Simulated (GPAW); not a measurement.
**Energy-loss spectra of TlCl at finite momentum**

What would EELS show for TlCl at finite q? The cell comes from an older database entry, whose edges can differ from later determinations, mostly by under a per cent.

Main program and level: GPAW 26.7.0; DFT, PBE, plane-wave PAW (GPAW data sets), scalar-relativistic, RPA, finite momentum transfer.

Report form: the programs' logs are mostly left out.

The database entry behind the starting cell differs from later determinations by our own check (0.1 to 0.3 % short, probably kX units), so it need not match the best structure at ambient conditions.

## 1. Set-up

The structure is cubic, space group Pm-3m (No. 221). Conventional cell: a = 3.834 Å, b = 3.834 Å, c = 3.834 Å, α = 90.00°, β = 90.00°, γ = 90.00°. Tl has 8 Cl at 3.32 Å nearest. Cl has 8 Tl at 3.32 Å nearest. Farther neighbours and most contacts between anions are not listed.

## 2. Ground state

The self-consistent density comes first; it also tells whether there is a gap, which decides the occupations and the need for a Drude term.

This step: DFT, PBE, plane-wave PAW (GPAW data sets), scalar-relativistic, ground state (GPAW 26.7.0).

gs.py

```python
from ase import Atoms
from ase.dft.bandgap import bandgap
from gpaw import GPAW, PW, FermiDirac

atoms = Atoms(['Tl', 'Cl'],
              cell=[[3.834000000000, 0.000000000000, 0.000000000000],
                    [0.000000000000, 3.834000000000, 0.000000000000],
                    [0.000000000000, 0.000000000000, 3.834000000000]],
              scaled_positions=[[0.000000000000, 0.000000000000, 0.000000000000],
                                [0.500000000000, 0.500000000000, 0.500000000000]],
              pbc=[True, True, True])
atoms.calc = GPAW(mode=PW(500), xc='PBE', kpts={'size': (6, 6, 6), 'gamma': True},
                  occupations=FermiDirac(0.05), maxiter=150, txt='gs.txt')
print('energy (eV)', atoms.get_potential_energy())
print('Fermi level (eV)', atoms.calc.get_fermi_level())
print('valence electrons', atoms.calc.get_number_of_electrons())
print('gap (eV)', bandgap(atoms.calc, output=None)[0])
print('direct gap (eV)', bandgap(atoms.calc, direct=True, output=None)[0])
atoms.calc.write('gs.gpw')
```

On the command line:

```bash
$ OMP_NUM_THREADS=1 python gs.py
```

The job ended after 4.7 s (1 thread of Arm Neoverse V2, shared host; peak memory 0.14 GiB).

Numbers from this step:

| Item | Value |
| --- | --- |
| energy | -6.217 eV |
| Fermi energy | 4.281 eV |
| gap on the k-mesh | 2.026 eV |
| direct gap on the mesh | 2.026 eV |
| electrons | 20 |

There is a gap, 2.03 eV on this mesh (points off the mesh can give less).

## 3. Bands for the response

At the fixed density, many empty bands are solved on the mesh of the response, since the spectrum sums over them.

This step: DFT, PBE, plane-wave PAW (GPAW data sets), scalar-relativistic, bands at fixed density (GPAW 26.7.0).

nscf.py

```python
from ase.dft.bandgap import bandgap
from gpaw import GPAW, FermiDirac

calc = GPAW('gs.gpw').fixed_density(kpts={'size': (9, 9, 9), 'gamma': True}, nbands=45, convergence={'bands': 39},
                                    occupations=FermiDirac(0.001), txt='nscf.txt')
print('gap (eV)', bandgap(calc, output=None)[0])
print('direct gap (eV)', bandgap(calc, direct=True, output=None)[0])
print('top band over the Fermi level (eV)', min(calc.get_eigenvalues(kpt=k)[38] for k in range(len(calc.get_ibz_k_points()))) - calc.get_fermi_level())
calc.write('full.gpw', mode='all')
```

On the command line:

```bash
$ OMP_NUM_THREADS=1 python nscf.py
```

Elapsed: 36 s, on 1 thread; peak memory 0.19 GiB.

Numbers from this step:

* gap on the k-mesh: 2.321 eV
* direct gap on the mesh: 2.321 eV

## 4. Loss at finite momentum

At finite momentum transfer the loss function −Im 1/ε shows plasmons and single-particle transitions.

This step: DFT, PBE, plane-wave PAW (GPAW data sets), scalar-relativistic, RPA, finite momentum transfer (GPAW 26.7.0).

eels.py

```python
import numpy as np
from gpaw.response.df import DielectricFunction

df = DielectricFunction('full.gpw', frequencies={'type': 'nonlinear', 'domega0': 0.03, 'omega2': 8},
                        ecut=60,
                        eta=0.1,
                        nbands=39,
                        txt='df.txt')
for i, q_c in enumerate([[0.1111111111, 0.0000000000, 0.0000000000], [0.2222222222, 0.0000000000, 0.0000000000], [0.4444444444, 0.0000000000, 0.0000000000]]):
    df.get_eels_spectrum(xc='RPA', q_c=np.array(q_c), filename=f'eels_{i}.csv')
```

On the command line:

```bash
$ OMP_NUM_THREADS=1 python eels.py
```

It took 16 s on 1 thread; peak memory 0.32 GiB.

Numbers from this step:

```
centre of weight of the strongest loss peak in the window : 17.95 eV
```

The loss function −Im 1/ε(q,E) has structure finer than the step of the table below, so its rows give means over 1 eV, whole bins alone (the curve runs from 0 to 29.9 eV). Peaks (eV: height): q = 0.18 Å⁻¹ 9.4: 0.964, 11.8: 0.932, 17.7: 1.59, 25.0: 0.821; q = 0.36 Å⁻¹ 9.8: 1.03, 11.5: 0.672, 15.7: 0.856, 17.7: 1.61, 25.4: 0.805; q = 0.73 Å⁻¹ 9.8: 0.851, 18.0: 1.22, 19.4: 0.996, 23.0: 0.922.

The momentum lies along (1.00, 0.00, 0.00); shown as far as the bands summed reach, 30 eV. Table of loss function −Im 1/ε(q,E) by energy loss; means over each step:

```tsv
energy loss (eV)	q = 0.18 Å⁻¹	q = 0.36 Å⁻¹	q = 0.73 Å⁻¹
1	0.00133	0.00114	9.0e-4
2	0.00735	0.00294	0.00204
3	0.0258	0.0196	0.00442
4	0.0532	0.0419	0.0264
5	0.0855	0.0905	0.0883
6	0.188	0.195	0.165
7	0.289	0.282	0.290
8	0.359	0.322	0.297
9	0.717	0.648	0.455
10	0.566	0.695	0.655
11	0.594	0.496	0.367
12	0.726	0.560	0.365
13	0.547	0.506	0.313
14	0.620	0.583	0.484
15	0.712	0.673	0.560
16	0.721	0.729	0.578
17	0.882	0.837	0.750
18	1.34	1.34	1.09
19	0.881	0.881	0.871
20	0.744	0.736	0.757
21	0.701	0.709	0.675
22	0.703	0.704	0.815
23	0.547	0.662	0.887
24	0.506	0.567	0.732
25	0.742	0.728	0.727
26	0.753	0.732	0.695
27	0.624	0.630	0.627
28	0.515	0.547	0.634
29	0.432	0.460	0.553
```

## 5. Outcome

| Item | Value |
| --- | --- |
| centre of weight of the strongest loss peak in the window (loss at finite momentum, q = 0.18 per Å) | 18.0 eV |

What this shows: At q = 0.18 Å⁻¹ the loss function has distinct maxima near 9.4 eV, 11.8 eV, 17.7 eV and 25.0 eV. Heights and fine structure depend on the k-mesh and the broadening typed. Spin-orbit coupling is left out although heavy atoms are present. The window ends at 30 eV, and stronger loss can lie above it. Excitons are missing, and the PBE gap shifts the onset of loss.

[Machine, clock and banner lines and Python warnings are left out of the logs.]

[Logs are printed without paths, hosts, clocks, repeated set-up lines and the standing remarks that a program may print on its own settings, such as how far it seeks lower states.]

[Hosts, paths, dates, database ids (printed as entryN), source tags and the programs' standing remarks are cut or masked in the printed files.]
